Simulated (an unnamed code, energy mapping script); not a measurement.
# EuZn2As2: exchange couplings from total energies, part 2 of 2

Aim: the exchange couplings of EuZn2As2 from the energies of a few collinear orders, and the ordering temperature that they give.

PBE with U = 1.98 eV on Eu f, ortho-atomic projectors; plane waves, U on orthogonalised atomic orbitals unless named otherwise, collinear spin, no spin–orbit coupling.

So far. Step 8 (Order 5: parallel, cell C of 10 atoms): The run ends ferromagnetic. For each magnetic atom its energy differs from the parallel run of the first cell by 0.52 meV, an error that one common reference would have brought in. Step 9 (Run 6 (compensated +−; cell C, 10 atoms)): The run ends antiferromagnetic, 2.11 meV a magnetic atom above the parallel order of its cell (energies taken at zero occupation width, not the printed F).

**10. Parallel start in cell D (15 atoms)**

input.yaml reads:

```yaml
crystal:
  lattice:
    - [4.207007071, 0.0, 0.0]
    - [-2.103503536, 3.643374997, 0.0]
    - [0.0, 0.0, 21.262792359]
  atoms:
    - { symbol: Eu, position: [0.0, 0.0, 0.0], spin: 7.0 }
    - { symbol: Eu, position: [0.0, 0.0, 0.333333333], spin: 7.0 }
    - { symbol: Eu, position: [0.0, 0.0, 0.666666667], spin: 7.0 }
    - { symbol: Zn, position: [0.666666667, 0.333333333, 0.122502243] }
    - { symbol: Zn, position: [0.666666667, 0.333333333, 0.455835577] }
    - { symbol: Zn, position: [0.666666667, 0.333333333, 0.78916891] }
    - { symbol: Zn, position: [0.333333333, 0.666666667, 0.21083109] }
    - { symbol: Zn, position: [0.333333333, 0.666666667, 0.544164423] }
    - { symbol: Zn, position: [0.333333333, 0.666666667, 0.877497757] }
    - { symbol: As, position: [0.666666667, 0.333333333, 0.244351043] }
    - { symbol: As, position: [0.666666667, 0.333333333, 0.577684377] }
    - { symbol: As, position: [0.666666667, 0.333333333, 0.91101771] }
    - { symbol: As, position: [0.333333333, 0.666666667, 0.08898229] }
    - { symbol: As, position: [0.333333333, 0.666666667, 0.422315623] }
    - { symbol: As, position: [0.333333333, 0.666666667, 0.755648957] }
magnetization:
  spin_polarized: true
kpoints:
  mp_grid: { grid: [9, 9, 2] }
hamiltonian:
  xc: pbe
  hubbard:
    sites:
      - { species: Eu, l: f, u_eff: 1.98 }
      - { site: 0, l: f, u_eff: 1.98, starting_ns: [{ spin: up, occupation_matrix: eu1_major }, { spin: down, occupation_matrix: eu1_minor }] }
      - { site: 1, l: f, u_eff: 1.98, starting_ns: [{ spin: up, occupation_matrix: eu1_major }, { spin: down, occupation_matrix: eu1_minor }] }
      - { site: 2, l: f, u_eff: 1.98, starting_ns: [{ spin: up, occupation_matrix: eu1_major }, { spin: down, occupation_matrix: eu1_minor }] }
    projectors: ortho-atomic
    occupation_matrices:
      eu1_major:
        matrix:
          - [0.989, 0.0, 0.0, 0.0, 0.0, 0.0, 0.003]
          - [0.0, 0.981, 0.0, 0.0, -0.008, 0.0, 0.0]
          - [0.0, 0.0, 0.981, -0.008, 0.0, 0.0, 0.0]
          - [0.0, 0.0, -0.008, 0.98, 0.0, 0.0, 0.0]
          - [0.0, -0.008, 0.0, 0.0, 0.98, 0.0, 0.0]
          - [0.0, 0.0, 0.0, 0.0, 0.0, 0.988, 0.0]
          - [0.003, 0.0, 0.0, 0.0, 0.0, 0.0, 0.979]
      eu1_minor:
        matrix:
          - [0.002, 0.0, 0.0, 0.0, 0.0, 0.0, -0.001]
          - [0.0, 0.002, 0.0, 0.0, 0.001, 0.0, 0.0]
          - [0.0, 0.0, 0.002, 0.001, 0.0, 0.0, 0.0]
          - [0.0, 0.0, 0.001, 0.004, 0.0, 0.0, 0.0]
          - [0.0, 0.001, 0.0, 0.0, 0.004, 0.0, 0.0]
          - [0.0, 0.0, 0.0, 0.0, 0.0, 0.001, 0.0]
          - [-0.001, 0.0, 0.0, 0.0, 0.0, 0.0, 0.003]
scf:
  occupations: { method: fermi_dirac, width: 0.1 }
output:
  eigenvalues: true
```

Command:

```bash
$ dft run input.yaml --threads 4 --pin off --max-ram 8192MiB --backend cpu --events-out ev --progress --plain --runs-dir out
```

Run time: 87 s. Hardware: 4 threads of Arm Neoverse V1, shared host; peak memory 2.6 GiB; 5.6 min of CPU time.

The run ends ferromagnetic. For each magnetic atom its energy differs from the parallel run of the first cell by 0.52 meV, an error that one common reference would have brought in.

**11. Uncompensated ++− start in cell D (15 atoms)**

This order reverses 0 of the 6 neighbours at 4.21 Å, 1.33 of the 2 neighbours at 7.09 Å and 8 of the 12 neighbours at 8.24 Å, counted for an average magnetic atom.

Edit input.yaml of step 10 so:

```diff
@@ -8,3 +8,3 @@
     - { symbol: Eu, position: [0.0, 0.0, 0.333333333], spin: 7.0 }
-    - { symbol: Eu, position: [0.0, 0.0, 0.666666667], spin: 7.0 }
+    - { symbol: Eu, position: [0.0, 0.0, 0.666666667], spin: -7.0 }
     - { symbol: Zn, position: [0.666666667, 0.333333333, 0.122502243] }
@@ -32,3 +32,3 @@
       - { site: 1, l: f, u_eff: 1.98, starting_ns: [{ spin: up, occupation_matrix: eu1_major }, { spin: down, occupation_matrix: eu1_minor }] }
-      - { site: 2, l: f, u_eff: 1.98, starting_ns: [{ spin: up, occupation_matrix: eu1_major }, { spin: down, occupation_matrix: eu1_minor }] }
+      - { site: 2, l: f, u_eff: 1.98, starting_ns: [{ spin: up, occupation_matrix: eu1_minor }, { spin: down, occupation_matrix: eu1_major }] }
     projectors: ortho-atomic
```

Run time: 94 s. Hardware: 4 threads; peak memory 2.6 GiB; 6.2 min of CPU time.

The run ends ferrimagnetic, 1.41 meV a magnetic atom above the parallel order of its cell (energies taken at zero occupation width, not the printed F).

**12. The fit**

Each energy difference is a sum of couplings weighted by the pairs that the order reverses. A few near shells are fitted to the differences by least squares. Energies are those extrapolated to zero occupation width, not the free energies F.

Energies from the parallel order of the same cell:

```tsv
order	atoms	energy (meV a magnetic atom)	moments (μB)	moments kept as typed	opposed neighbours at 4.21, 7.09, 8.24 Å
parallel in cell A	10	0.00	6.83	yes	0, 0, 0
compensated +− in cell A	10	11.58	6.83	yes	4, 0, 8
parallel in cell B	10	0.00	6.83	yes	0, 0, 0
compensated +− in cell B	10	11.80	6.82	yes	4, 2, 4
parallel in cell C	10	0.00	6.83	yes	0, 0, 0
compensated +− in cell C	10	2.11	6.83	yes	0, 2, 12
parallel in cell D	15	0.00	6.83	yes	0, 0, 0
uncompensated ++− in cell D	15	1.41	6.83	yes	0, 1.33, 8
```

The Heisenberg fit (each pair counts twice, positive J is ferromagnetic):

```tsv
pair	distance (Å)	neighbours	J (meV)
Eu–Eu	4.21	6	1.33
Eu–Eu	7.09	2	0.173
Eu–Eu	8.24	12	0.0590
```

These orders cannot tell some unfitted shells from fitted ones: the value at 4.21 Å holds J(4.21) + J(7.29); other unfitted shells add to the values wholly or in part. No temperature is drawn.

The script's first fit left out a shell that the energies need; these couplings were computed anew from the same energies.

**13. Summary of results**

```yaml
lowest_order_tried: parallel
largest_fitted_value_a_combination_of_shells_eu_eu_at_4p21_a: 1.33 meV
```

What this shows: Of the orders tried, EuZn2As2 prefers parallel moments under PBE+U (1.98 eV). The largest fitted value is 1.3 meV, at 4.21 Å. It is a combination of shells that these orders cannot split, so neither its size nor its sign can be laid on that pair alone. The orders also reverse pairs at 7.29 Å, which are not fitted, so the fitted values hold their part too. No fitted order reverses the pairs at 8.41 Å, so their coupling is unknown and is set to zero in the model. The 4 differences hold only 3 independent equations for a pair model, so the fit of 3 couplings has none to spare and its small miss tests the pair form alone. Moments change by under 0.1 % against the parallel run of the same cell, so their size stays put. Every order is gapless on its mesh at this level. In a metal exchange reaches farther, and a short model of fixed moments is less apt. With a near shell that the orders cannot separate, no temperature is given.

[Logs and program files are shortened in this print: banners, set-up blocks, solver, clock and traceback lines can be left out without a mark of their own.]

[Logs are printed without paths, hosts, clocks, repeated set-up lines and the standing remarks that a program may print on its own settings, such as how far it seeks lower states.]

[Hosts, paths, dates, database ids (printed as entryN), source tags and the programs' standing remarks are cut or masked in the printed files.]

[Where a cell is said to come from a database of computed structures, the database is the Materials Project.]
